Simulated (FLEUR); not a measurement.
## TiAu: a ladder in the smearing

Wanted: the cheapest choice of the smearing that holds the magnetic results of TiAu.

Main program and level: FLEUR MaX-R8.1; PBE; all-electron FLAPW, Dirac cores, scalar-relativistic bands.

## (1) Set-up

It takes space group Pmma (No. 51, orthorhombic). The conventional cell has a = 4.615 Å, b = 2.955 Å, c = 4.948 Å, α = 90.00°, β = 90.00°, γ = 90.00°. Nearest to Ti lie 8 Au at 2.83 to 2.90 Å and 4 Ti at 2.91 to 2.96 Å. Nearest to Au lie 8 Ti at 2.83 to 2.90 Å and 4 Au at 2.89 to 2.96 Å. Farther neighbours are not listed.

As a file:

```
Ti Au
1.0
     4.61507    0.00000    0.00000
     0.00000    2.95519    0.00000
     0.00000    0.00000    4.94751
Ti Au
2 2
Direct
  0.25000 0.00000 0.82019
  0.75000 0.00000 0.17981
  0.25000 0.50000 0.32411
  0.75000 0.50000 0.67589
```

The cell comes from a database of computed structures and need not be the stable phase.

## (2) Rung 1 (width 0.5 eV), start ferro ++

A wide smearing converges easily but acts like a high temperature on the moments; each rung narrows it.

inpgen writes inp.xml from crystal.txt; cutoffs, mixing, functional, smearing and local orbitals are then set in the file. The k list default-1 (kpts.xml, not shown) is a Γ-centred 6×10×6 mesh; where the ranks do not divide the number of points, some are split in two of half the weight.

inp.xml reads:

```
<?xml version="1.0" encoding="UTF-8" standalone="no"?>
<fleurInput fleurInputVersion="0.39">
   <comment>
      TiAu
   </comment>
   <calculationSetup>
      <cutoffs Kmax="3.6" Gmax="10.8" GmaxXC="10.8" numbands="0"/>
      <scfLoop itmax="90" minDistance="0.00002" maxIterBroyd="15" imix="Anderson" alpha="0.05" precondParam="0.0" spinf="2.0" sdNocoIR="T"/>
      <coreElectrons ctail="T" frcor="F" kcrel="0" coretail_lmax="0"/>
      <xcFunctional name="pbe" relativisticCorrections="F"/>
      <magnetism jspins="2"/>
      <soc l_soc="F" theta="0.0" phi="0.0" spav="F"/>
      <expertModes spex="0" secvar="F"/>
      <geometryOptimization l_f="F" forcealpha="1.0" forcemix="BFGS" epsdisp="0.00001" epsforce="0.00001"/>
      <ldaU l_linMix="F" mixParam="0.05" spinf="1.0"/>
   </calculationSetup>
   <cell>
      <bzIntegration valenceElectrons="58.0" mode="hist" fermiSmearingEnergy="0.01837466">
         <kPointListSelection listName="default-1"/>
         <xi:include xmlns:xi="http://www.w3.org/2001/XInclude" href="kpts.xml"> </xi:include>
      </bzIntegration>
      <xi:include xmlns:xi="http://www.w3.org/2001/XInclude" href="sym.xml"> </xi:include>
      <bulkLattice scale="1.0">
         <bravaisMatrix>
            <row-1>    8.7212209347825116     0.0000000000000000     0.0000000000000000</row-1>
            <row-2>    0.0000000000000000     5.5845080609516220     0.0000000000000000</row-2>
            <row-3>    0.0000000000000000     0.0000000000000000     9.3494445678981197</row-3>
         </bravaisMatrix>
      </bulkLattice>
   </cell>
   <atomSpecies>
      <species name="Titanium (1.001" element="Ti" atomicNumber="22">
         <mtSphere radius="2.61" gridPoints="863" logIncrement="0.014"/>
         <atomicCutoffs lmax="10" lnonsphr="8"/>
         <electronConfig flipSpins="F">
            <coreConfig>(1s1/2) (2s1/2) (2p1/2) (2p3/2)</coreConfig>
            <valenceConfig>(3s1/2) (3p1/2) (3p3/2) (4s1/2) (3d3/2) (3d5/2)</valenceConfig>
            <stateOccupation state="(3d3/2)" spinUp="0.4" spinDown="0.4"/>
            <stateOccupation state="(3d5/2)" spinUp="1.1005" spinDown="0.0995"/>
         </electronConfig>
         <energyParameters s="4" p="4" d="3" f="4"/>
         <lo type="SCLO" l="0" n="3" eDeriv="0"/>
         <lo type="SCLO" l="1" n="3" eDeriv="0"/>
      </species>
      <species name="Gold (Au)" element="Au" atomicNumber="79">
         <mtSphere radius="2.61" gridPoints="863" logIncrement="0.016"/>
         <atomicCutoffs lmax="10" lnonsphr="8"/>
         <electronConfig flipSpins="F">
            <coreConfig>(1s1/2) (2s1/2) (2p1/2) (2p3/2) (3s1/2) (3p1/2) (3p3/2) (4s1/2) (3d3/2) (3d5/2) (4p1/2) (4p3/2) (5s1/2) (4d3/2) (4d5/2) (4f5/2) (4f7/2)</coreConfig>
            <valenceConfig>(5p1/2) (5p3/2) (6s1/2) (5d3/2) (5d5/2)</valenceConfig>
            <stateOccupation state="(6s1/2)" spinUp="0.500000" spinDown="0.500000"/>
         </electronConfig>
         <energyParameters s="6" p="6" d="5" f="5"/>
         <lo type="SCLO" l="1" n="5" eDeriv="0"/>
      </species>
   </atomSpecies>
   <atomGroups>
      <atomGroup species="Titanium (1.001">
         <relPos label="                   1">1.000/4.000 .0000000000 -.1798094900</relPos>
         <relPos label="                   2">-1.000/4.000 .0000000000 .1798094900</relPos>
         <force calculate="T" relaxXYZ="TTT"/>
      </atomGroup>
      <atomGroup species="Gold (Au)">
         <relPos label="                   3">1.000/4.000 1.000/2.000 .3241104800</relPos>
         <relPos label="                   4">-1.000/4.000 1.000/2.000 -.3241104800</relPos>
         <force calculate="T" relaxXYZ="TTT"/>
      </atomGroup>
   </atomGroups>
   <output dos="F" band="F" slice="F">
      <bandDOS minEnergy="-.5*Htr" maxEnergy="0.5*Htr" sigma="0.015" storeEVData="T"/>
      <plotting iplot="0" polar="F">
         <plot TwoD="T" vec1="  1.0  0.0  0.0" vec2="  0.0  1.0  0.0" vec3="  0.0  0.0  1.0" zero="  0.0  0.0  0.0" file="plot"/>
      </plotting>
      <moessbauerParams electricFieldGradient="F" isomerShift="F" coreHyperfine="F" valenceHyperfine="F"/>
   </output>
</fleurInput>
```

crystal.txt reads:

```
TiAu
&input film=F cartesian=F /
4.61507137000  0.00000000000  0.00000000000
0.00000000000  2.95519440000  0.00000000000
0.00000000000  0.00000000000  4.94751300000
1.8897261246
1.0 1.0 1.0

4
22 0.25000000000  0.00000000000  0.82019051000 : 1.001
22 0.75000000000  0.00000000000  0.17980949000 : 1.001
79 0.25000000000  0.50000000000  0.32411048000
79 0.75000000000  0.50000000000  0.67588952000

&kpt div1=6 div2=10 div3=6 gamma=T /
```

Command:

```
> OMP_NUM_THREADS=1 inpgen -f crystal.txt > inpgen.log  # inp.xml is then edited as shown
> OMP_NUM_THREADS=1 mpirun -n 4 fleur_MPI > fleur.log
```

What it wrote:

```text
Welcome to FLEUR        (www.flapw.de)
      MaX-Release 8.1          (www.max-centre.eu)

 ========== k-point set info ==========
 Selected k-point list: default-1
 k-point list type: mesh
 6 x 10 x 6
 Number of k points: 96

 ------------Calculation Setup---------------------------
 Number of MPI-tasks      :            4
 Number of PE/node        :            4
 Number of OMP-threads    :            1
 k-points in parallel     :            4
 pe's per k-point         :            1
 No of k-point loops      :           24
 Eigenvalue solver        :       lapack
 Number of basis functions:          396
 Approximate size of matrices (H+S) per k-point:         0.002 GB
 --------------------------------------------------------
 Iteration:     1   Distance:      24.26183808 me/bohr^3
 Iteration:     2   Distance:      16.77254394 me/bohr^3
 Iteration:     3   Distance:       8.75687626 me/bohr^3
 Iteration:     4   Distance:       7.42367037 me/bohr^3
 Iteration:     5   Distance:       5.90450626 me/bohr^3
 Iteration:     6   Distance:       5.92248621 me/bohr^3
 Iteration:     7   Distance:       2.11583553 me/bohr^3
 Iteration:     8   Distance:       1.05927841 me/bohr^3
 Iteration:     9   Distance:       1.62844460 me/bohr^3
 Iteration:    10   Distance:       2.03377889 me/bohr^3
[... 15 iterations left out ...]
 Iteration:    26   Distance:       0.00102811 me/bohr^3
 Iteration:    27   Distance:       0.00053124 me/bohr^3
 Iteration:    28   Distance:       0.00031082 me/bohr^3
 Iteration:    29   Distance:       0.00020351 me/bohr^3
 Iteration:    30   Distance:       0.00019831 me/bohr^3
 Iteration:    31   Distance:       0.00007055 me/bohr^3
 Iteration:    32   Distance:       0.00004717 me/bohr^3
 Iteration:    33   Distance:       0.00002915 me/bohr^3
 Iteration:    34   Distance:       0.00002105 me/bohr^3
 Iteration:    35   Distance:       0.00001721 me/bohr^3

 ********************************************************************
 Run finished successfully
 Stop message:
   all done
 ********************************************************************

--- out.xml (last complete iteration) ---
<iteration numberForCurrentRun="   35" overallNumber="   35">
         [... left out ...]
         <bandgap value="0.0032988644" units="eV"/>
         <sumValenceSingleParticleEnergies value="-31.3285210077" units="Htr"/>
         <FermiEnergy value="0.3753987306" units="Htr"/>
         <valenceDensity>
            <mtCharges spin="1">
               <mtCharge atomType="1" total="5.3910731" s="1.1512666" p="3.1497887" d="1.0641429" f="0.0194194"/>
               <mtCharge atomType="2" total="7.9648649" s="0.3698055" p="3.2505517" d="4.3243601" f="0.0157701"/>
            </mtCharges>
            <mtCharges spin="2">
               <mtCharge atomType="1" total="5.3910763" s="1.1512667" p="3.1497889" d="1.0641459" f="0.0194194"/>
               <mtCharge atomType="2" total="7.9648650" s="0.3698054" p="3.2505518" d="4.3243602" f="0.0157701"/>
            </mtCharges>
            <spinDependentCharge spin="1" total="28.9999961" interstitial="2.2881201" mtSpheres="26.7118761"/>
            <spinDependentCharge spin="2" total="29.0000039" interstitial="2.2881212" mtSpheres="26.7118827"/>
            <totalCharge value="58.0000000000"/>
         </valenceDensity>
         [... left out ...]
         <magneticMomentsInMTSpheres units="muBohr">
            <globalMagMoment atomType="1" vec="0.00000   0.00000   0.00000"/>
            <localMagMoment atomType="1" vec="0.00000   0.00000   0.00000"/>
            <globalMagMoment atomType="2" vec="0.00000   0.00000   0.00000"/>
            <localMagMoment atomType="2" vec="0.00000   0.00000   0.00000"/>
         </magneticMomentsInMTSpheres>
         [... left out ...]
         <totalEnergy value="   -39803.4775161519" units="Htr">
            <sumOfEigenvalues value="   -24420.9899433980">
               <coreElectrons value="-24389.6614223903"/>
               <valenceElectrons value="-31.3285210077"/>
            </sumOfEigenvalues>
            <densityCoulombPotentialIntegral value="-68856.1068399486"/>
            <densityEffectivePotentialIntegral value="-69922.1733938941"/>
            <chargeDenXCDenIntegral value="-815.4209965385"/>
            <FockExchangeEnergyValence value="0.0000000000"/>
            <FockExchangeEnergyCore value="0.0000000000"/>
         [... left out ...]
            <tkbTimesEntropy value="0.1232060926"/>
            <freeEnergy value="-39803.6007222445"/>
            <extrapolationTo0K value="-39803.5391191982"/>
         </totalEnergy>
         <densityConvergence units="me/bohr^3">
            <chargeDensity spin="1" distance="0.0000084390"/>
            <chargeDensity spin="2" distance="0.0000104876"/>
            <overallChargeDensity distance="0.0000081280"/>
            <spinDensity distance="0.0000172148"/>
         </densityConvergence>
      </iteration>
```

It took 2.7 min on 4 MPI ranks of Arm Neoverse V1, shared host; peak memory 0.34 GiB.

The spin moment in the muffin-tin sphere vanishes on all atoms.

Numbers from this step:

| Property | Result |
| --- | --- |
| free energy | -1083111.1532 eV |
| program's band gap on this mesh (in a metal only a level spacing) | 0.003299 eV |
| final state | non-magnetic |

After 35 cycles the seed has died away: no moment is left.

## (3) Rung 1 (width 0.5 eV), start antiferro +-

The second start gives the energy difference between the two end states, the quantity that is followed up the ladder.

inp.xml, as its differences from that of step 2:

```diff
@@ -44,2 +44,15 @@
       </species>
+      <species name="Titanium (-1.001" element="Ti" atomicNumber="22">
+         <mtSphere radius="2.61" gridPoints="863" logIncrement="0.014"/>
+         <atomicCutoffs lmax="10" lnonsphr="8"/>
+         <electronConfig flipSpins="F">
+            <coreConfig>(1s1/2) (2s1/2) (2p1/2) (2p3/2)</coreConfig>
+            <valenceConfig>(3s1/2) (3p1/2) (3p3/2) (4s1/2) (3d3/2) (3d5/2)</valenceConfig>
+            <stateOccupation state="(3d3/2)" spinUp="0.4" spinDown="0.4"/>
+            <stateOccupation state="(3d5/2)" spinUp="0.0995" spinDown="1.1005"/>
+         </electronConfig>
+         <energyParameters s="4" p="4" d="3" f="4"/>
+         <lo type="SCLO" l="0" n="3" eDeriv="0"/>
+         <lo type="SCLO" l="1" n="3" eDeriv="0"/>
+      </species>
       <species name="Gold (Au)" element="Au" atomicNumber="79">
@@ -59,2 +72,5 @@
          <relPos label="                   1">1.000/4.000 .0000000000 -.1798094900</relPos>
+         <force calculate="T" relaxXYZ="TTT"/>
+      </atomGroup>
+      <atomGroup species="Titanium (-1.001">
          <relPos label="                   2">-1.000/4.000 .0000000000 .1798094900</relPos>
@@ -64,2 +80,5 @@
          <relPos label="                   3">1.000/4.000 1.000/2.000 .3241104800</relPos>
+         <force calculate="T" relaxXYZ="TTT"/>
+      </atomGroup>
+      <atomGroup species="Gold (Au)">
          <relPos label="                   4">-1.000/4.000 1.000/2.000 -.3241104800</relPos>
```

crystal.txt, as its differences from that of step 2:

```diff
@@ -10,3 +10,3 @@
 22 0.25000000000  0.00000000000  0.82019051000 : 1.001
-22 0.75000000000  0.00000000000  0.17980949000 : 1.001
+22 0.75000000000  0.00000000000  0.17980949000 : -1.001
 79 0.25000000000  0.50000000000  0.32411048000
```

What it wrote:

```text
[banner, memory and clock lines left out]
Welcome to FLEUR        (www.flapw.de)
      MaX-Release 8.1          (www.max-centre.eu)

 ========== k-point set info ==========
 Selected k-point list: default-1
 k-point list type: mesh
 6 x 10 x 6
 Number of k points: 96

 [... set-up left out ...]
 Iteration:     1   Distance:      24.30925616 me/bohr^3
 Iteration:     2   Distance:      16.78253864 me/bohr^3
 Iteration:     3   Distance:       8.78256427 me/bohr^3
 Iteration:     4   Distance:       7.45299589 me/bohr^3
 Iteration:     5   Distance:       5.87492833 me/bohr^3
 Iteration:     6   Distance:       5.93587047 me/bohr^3
 Iteration:     7   Distance:       2.18043287 me/bohr^3
 Iteration:     8   Distance:       1.15731551 me/bohr^3
[... lines left out ...]
[... 15 iterations left out ...]
[... lines left out ...]
 Iteration:    30   Distance:       0.00016441 me/bohr^3
 Iteration:    31   Distance:       0.00008757 me/bohr^3
 Iteration:    32   Distance:       0.00005664 me/bohr^3
 Iteration:    33   Distance:       0.00004469 me/bohr^3
 Iteration:    34   Distance:       0.00002486 me/bohr^3
 Iteration:    35   Distance:       0.00001194 me/bohr^3

 ********************************************************************
 Run finished successfully
 Stop message:
   all done
 ********************************************************************

--- out.xml (last complete iteration) ---
<iteration numberForCurrentRun="   35" overallNumber="   35">
         [... left out ...]
         <bandgap value="0.0033041348" units="eV"/>
         <sumValenceSingleParticleEnergies value="-31.3285209046" units="Htr"/>
         <FermiEnergy value="0.3753987260" units="Htr"/>
         [... left out ...]
         <magneticMomentsInMTSpheres units="muBohr">
            <globalMagMoment atomType="1" vec="0.00000   0.00000   0.00000"/>
            <globalMagMoment atomType="2" vec="0.00000   0.00000   0.00000"/>
            <globalMagMoment atomType="3" vec="0.00000   0.00000   0.00000"/>
            <globalMagMoment atomType="4" vec="0.00000   0.00000   0.00000"/>
         </magneticMomentsInMTSpheres>
         [... left out ...]
         <totalEnergy value="   -39803.4775161357" units="Htr">
            <sumOfEigenvalues value="   -24420.9899481913">
               <coreElectrons value="-24389.6614272867"/>
               <valenceElectrons value="-31.3285209046"/>
            </sumOfEigenvalues>
         [... left out ...]
            <freeEnergy value="-39803.6007222367"/>
            <extrapolationTo0K value="-39803.5391191862"/>
         </totalEnergy>
         <densityConvergence units="me/bohr^3">
            <chargeDensity spin="1" distance="0.0000074983"/>
            <chargeDensity spin="2" distance="0.0000075069"/>
            <overallChargeDensity distance="0.0000090852"/>
            <spinDensity distance="0.0000119421"/>
         </densityConvergence>
      </iteration>
```

Run time: 4.4 min. Hardware: 4 MPI ranks; peak memory 0.52 GiB.

The spin moment in the muffin-tin sphere vanishes on all atoms.

This step gave:

```
free energy                                                       : -1083111.1532 eV
program's band gap on this mesh (in a metal only a level spacing) : 0.003304 eV
final state                                                       : non-magnetic
```

This start lies +0.0 meV a seeded atom from the first; its moments have collapsed.

## (4) Rung 2 (width 0.25 eV), start ferro ++

inp.xml, as its differences from that of step 3:

```diff
@@ -17,3 +17,3 @@
    <cell>
-      <bzIntegration valenceElectrons="58.0" mode="hist" fermiSmearingEnergy="0.01837466">
+      <bzIntegration valenceElectrons="58.0" mode="hist" fermiSmearingEnergy="0.00918733">
          <kPointListSelection listName="default-1"/>
@@ -44,15 +44,2 @@
       </species>
-      <species name="Titanium (-1.001" element="Ti" atomicNumber="22">
-         <mtSphere radius="2.61" gridPoints="863" logIncrement="0.014"/>
-         <atomicCutoffs lmax="10" lnonsphr="8"/>
-         <electronConfig flipSpins="F">
-            <coreConfig>(1s1/2) (2s1/2) (2p1/2) (2p3/2)</coreConfig>
-            <valenceConfig>(3s1/2) (3p1/2) (3p3/2) (4s1/2) (3d3/2) (3d5/2)</valenceConfig>
-            <stateOccupation state="(3d3/2)" spinUp="0.4" spinDown="0.4"/>
-            <stateOccupation state="(3d5/2)" spinUp="0.0995" spinDown="1.1005"/>
-         </electronConfig>
-         <energyParameters s="4" p="4" d="3" f="4"/>
-         <lo type="SCLO" l="0" n="3" eDeriv="0"/>
-         <lo type="SCLO" l="1" n="3" eDeriv="0"/>
-      </species>
       <species name="Gold (Au)" element="Au" atomicNumber="79">
@@ -72,5 +59,2 @@
          <relPos label="                   1">1.000/4.000 .0000000000 -.1798094900</relPos>
-         <force calculate="T" relaxXYZ="TTT"/>
-      </atomGroup>
-      <atomGroup species="Titanium (-1.001">
          <relPos label="                   2">-1.000/4.000 .0000000000 .1798094900</relPos>
@@ -80,5 +64,2 @@
          <relPos label="                   3">1.000/4.000 1.000/2.000 .3241104800</relPos>
-         <force calculate="T" relaxXYZ="TTT"/>
-      </atomGroup>
-      <atomGroup species="Gold (Au)">
          <relPos label="                   4">-1.000/4.000 1.000/2.000 -.3241104800</relPos>
```

crystal.txt, as its differences from that of step 3:

```diff
@@ -10,3 +10,3 @@
 22 0.25000000000  0.00000000000  0.82019051000 : 1.001
-22 0.75000000000  0.00000000000  0.17980949000 : -1.001
+22 0.75000000000  0.00000000000  0.17980949000 : 1.001
 79 0.25000000000  0.50000000000  0.32411048000
```

What it wrote:

```text
[banner, memory and clock lines left out]
Welcome to FLEUR        (www.flapw.de)
      MaX-Release 8.1          (www.max-centre.eu)

 ========== k-point set info ==========
 Selected k-point list: default-1
 k-point list type: mesh
 6 x 10 x 6
 Number of k points: 96

 [... set-up left out ...]
 Iteration:     1   Distance:      24.01150436 me/bohr^3
 Iteration:     2   Distance:      16.77934441 me/bohr^3
 Iteration:     3   Distance:       9.00649540 me/bohr^3
 Iteration:     4   Distance:       7.15255743 me/bohr^3
 Iteration:     5   Distance:       4.09745765 me/bohr^3
[...]
<sumOfEigenvalues value="   -24421.3231492626">
               <coreElectrons value="-24389.8494398631"/>
               <valenceElectrons value="-31.4737093996"/>
            </sumOfEigenvalues>
         [... left out ...]
            <freeEnergy value="-39803.5513954935"/>
            <extrapolationTo0K value="-39803.5332310145"/>
         </totalEnergy>
         <densityConvergence units="me/bohr^3">
            <chargeDensity spin="1" distance="0.0000681158"/>
            <chargeDensity spin="2" distance="0.0000602158"/>
            <overallChargeDensity distance="0.0000241729"/>
            <spinDensity distance="0.0001262818"/>
         </densityConvergence>
      </iteration>
```

Wall time 6.7 min (4 MPI ranks); peak memory 0.35 GiB.

The run stopped without converging, so none of its numbers is a property of the system.

After 90 cycles the density distance stands at 1.3e-4 me/bohr³, above the threshold of 2e-05.

[end of part 1 of 3]

[Logs and program files are shortened in this print: banners, set-up blocks, solver, clock and traceback lines can be left out without a mark of their own.]

[Logs are printed without paths, hosts, clocks, repeated set-up lines and the standing remarks that a program may print on its own settings, such as how far it seeks lower states.]

[Hosts, paths, dates, database ids (printed as entryN), source tags and the programs' standing remarks are cut or masked in the printed files.]

[Where a cell is said to come from a database of computed structures, the database is the Materials Project.]
